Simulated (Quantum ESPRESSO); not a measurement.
## Carriers in KCl (Sylvite)

Wanted: the gap, valleys, effective masses and constant-relaxation-time transport of KCl (Sylvite).

Main program and level: Quantum ESPRESSO 7.5; DFT PBEsol, scalar-relativistic, plane waves, PseudoDojo norm-conserving pseudopotentials.

Report form: the programs' logs are mostly left out.

### Step 1. Starting point

The structure is cubic, space group Fm-3m (No. 225). The conventional cell has a = 6.293 Å, b = 6.293 Å, c = 6.293 Å, α = 90.00°, β = 90.00°, γ = 90.00°. Nearest to K lie 6 Cl at 3.15 Å. Nearest to Cl lie 6 K at 3.15 Å. Farther neighbours and most contacts between anions are not listed.

Coordinates:

```cif
data_structure
_symmetry_space_group_name_H-M 'P 1'
_symmetry_Int_Tables_number 1
_cell_length_a 4.4498
_cell_length_b 4.4498
_cell_length_c 4.4498
_cell_angle_alpha 60.000
_cell_angle_beta 60.000
_cell_angle_gamma 60.000
_cell_volume 62.30
loop_
_atom_site_label
_atom_site_type_symbol
_atom_site_fract_x
_atom_site_fract_y
_atom_site_fract_z
_atom_site_occupancy
K1 K 0.00000 0.00000 0.00000 1
Cl2 Cl 0.50000 0.50000 0.50000 1
```

### Step 2. A first look on a coarse mesh

A cheap first run: it tells metal from semiconductor and sets the mesh and the occupations of what follows.

Contents of probe.in:

```
&control
   calculation = 'scf'
   prefix = 'x'
   outdir = './tmp'
   pseudo_dir = './pseudo'
   tprnfor = .true.
   tstress = .true.
   verbosity = 'high'
/
&system
   ibrav = 0
   nat = 2
   ntyp = 2
   ecutwfc = 74.0
   occupations = 'smearing'
   smearing = 'gaussian'
   degauss = 0.01
/
&electrons
   conv_thr = 1.0d-07
   mixing_beta = 0.7
   electron_maxstep = 100
/
ATOMIC_SPECIES
 K      39.0983  K.upf
 Cl     35.4500  Cl.upf
CELL_PARAMETERS angstrom
     0.000000000    3.146470000    3.146470000
     3.146470000    0.000000000    3.146470000
     3.146470000    3.146470000    0.000000000
ATOMIC_POSITIONS crystal
 K      0.000000000   0.000000000   0.000000000
 Cl     0.500000000   0.500000000   0.500000000
K_POINTS automatic
 6 6 6 0 0 0
```

Started as:

```sh
$ OMP_NUM_THREADS=1 mpirun -n 4 pw.x -nk 4 -in probe.in > probe.out
```

The job ended after 5.5 s (4 MPI ranks of AMD EPYC 7R32 (Zen 2), shared host; peak memory 0.08 GiB).

Numbers from this step:

```yaml
free_energy: -1265.2988 eV
energy_per_atom: -632.6494 eV
volume_per_atom: 31.15 Å³
pressure: -0.4240 GPa
gap_on_the_ground_state_mesh: 5.027 eV
```

The cell starts near rest (-0.4 GPa), and the mesh shows a gap of 5.03 eV.

### Step 3. Ground state

The self-consistent density of the unstrained cell, on which its band runs build.

scf.in, as its differences from probe.in of step 2:

```diff
@@ -7,3 +7,2 @@
    tstress = .true.
-   verbosity = 'high'
 /
@@ -14,8 +13,7 @@
    ecutwfc = 74.0
-   occupations = 'smearing'
-   smearing = 'gaussian'
-   degauss = 0.01
+   occupations = 'fixed'
+   nbnd = 10
 /
 &electrons
-   conv_thr = 1.0d-07
+   conv_thr = 1.0d-12
    mixing_beta = 0.7
```

Started as:

```sh
$ OMP_NUM_THREADS=1 mpirun -n 4 pw.x -nk 4 -in scf.in > scf.out
```

Run time: 5.5 s. Hardware: 4 MPI ranks; peak memory 0.09 GiB.

At this level the gap is 5.03 eV on the k-mesh of the self-consistent run, which can miss the band edges.

### Step 4. Band mesh and path

A mesh of 18×18×18 points at fixed density shows where the extrema lie and feeds the interpolation.

Contents of nscf.in:

```
&control
  verbosity = 'high'
   calculation = 'nscf'
   prefix = 'x'
   outdir = './tmp'
   pseudo_dir = './pseudo'
/
&system
  nbnd = 16
   ibrav = 0
   nat = 2
   ntyp = 2
   ecutwfc = 74.0
   occupations = 'fixed'
/
&electrons
  diago_full_acc = .true.
  diago_thr_init = 1.0d-9
   conv_thr = 1.0d-12
   mixing_beta = 0.7
   electron_maxstep = 100
/
ATOMIC_SPECIES
 K      39.0983  K.upf
 Cl     35.4500  Cl.upf
CELL_PARAMETERS angstrom
     0.000000000    3.146470000    3.146470000
     3.146470000    0.000000000    3.146470000
     3.146470000    3.146470000    0.000000000
ATOMIC_POSITIONS crystal
 K      0.000000000   0.000000000   0.000000000
 Cl     0.500000000   0.500000000   0.500000000
K_POINTS automatic
 18 18 18 0 0 0
```

Started as:

```sh
$ OMP_NUM_THREADS=1 mpirun -n 4 pw.x -nk 4 -in nscf.in > nscf.out
```

Elapsed: 44 s, on 4 MPI ranks; peak memory 0.08 GiB.

Numbers from this step:

```yaml
gap_on_the_band_mesh: 5.027 eV
```

### Step 5. Effective masses

The curvature is taken from levels at small steps around each extremum, in 13 directions and at two step lengths.

bands.in, as its differences from nscf.in of step 4:

```diff
@@ -2,3 +2,3 @@
   verbosity = 'high'
-   calculation = 'nscf'
+   calculation = 'bands'
    prefix = 'x'
@@ -32,3 +32,12 @@
  Cl     0.500000000   0.500000000   0.500000000
-K_POINTS automatic
- 18 18 18 0 0 0
+K_POINTS crystal
+ 106
+   0.000000000  0.000000000  0.000000000 1
+   0.000000000  0.004006210  0.004006210 1
+   0.004006210  0.000000000  0.004006210 1
+   0.004006210  0.004006210  0.000000000 1
+   0.002832818  0.002832818  0.005665637 1
+  -0.002832818  0.002832818  0.000000000 1
+   0.002832818  0.005665637  0.002832818 1
+  -0.002832818  0.000000000  0.002832818 1
+      [... 98 more points cut here ...]
```

Started as:

```sh
$ OMP_NUM_THREADS=1 mpirun -n 4 pw.x -nk 4 -in bands.in > bands.out
```

Elapsed: 22 s, on 4 MPI ranks; peak memory 0.08 GiB; 86 s of CPU time.

Numbers from this step:

```
gap                             : 5.027 eV
least direct gap at the extrema : 5.027 eV
```

Principal masses from central differences at 0.008 and 0.03 1/Å; none where several bands meet, where no mass tensor could be fitted or where the gap at the point is too small for a parabola; 0.04 and 0.08 1/Å away from Γ, extrapolated to zero step, since the plane-wave count jumps with k. Band extrema:

```
      band  point  k1  k2  k3  valleys in the zone  degeneracy  E - E_VBM (eV)  direct gap there (eV)  m1 (m_e)  m2 (m_e)  m3 (m_e)  DOS mass of one valley (m_e)  conductivity mass (m_e)  non-parabolicity (1/eV)
conduction      Γ   0   0   0                    1           1           5.027                  5.027     0.439     0.439     0.439                         0.439                    0.439                        -
   valence      Γ   0   0   0                    1           3               0                  5.027         -         -         -                             -                        -                        -
```

Cartesian directions of the cell. Directional masses, by row:

```
      band  point  branch from the edge  offset from the edge (eV)  m along 100 (m_e)  m along 010 (m_e)  m along 001 (m_e)  m along 110 (m_e)  m along 101 (m_e)  m along 011 (m_e)  m along 111 (m_e)
conduction      Γ                     1                          0              0.439              0.439              0.439              0.439              0.439              0.439              0.439
   valence      Γ                     1                          0               4.99               4.99               4.99               4.98               4.98               4.98               3.22
   valence      Γ                     2                          0               4.99               4.99               4.99               2.73               2.73               2.73               3.22
   valence      Γ                     3                          0              0.692              0.692              0.692              0.781              0.781              0.781              0.816
```

The band alignment (eV, zero at the valence-band maximum):

```
              energy (eV)
conduction Γ         5.03
   valence Γ         0.00
   valence Γ         0.00
   valence Γ         0.00
```

The refined gap is 5.027 eV, within a few meV of the value on the ground-state mesh. The valence top is threefold here, which spin–orbit coupling would split.

(Continued in part 2 of 2.)

[Launcher and loader lines and one remark on files are left out of these logs.]

[Logs are printed without paths, hosts, clocks, repeated set-up lines and the standing remarks that a program may print on its own settings, such as how far it seeks lower states.]

[Hosts, paths, dates, database ids (printed as entryN), source tags and the programs' standing remarks are cut or masked in the printed files.]
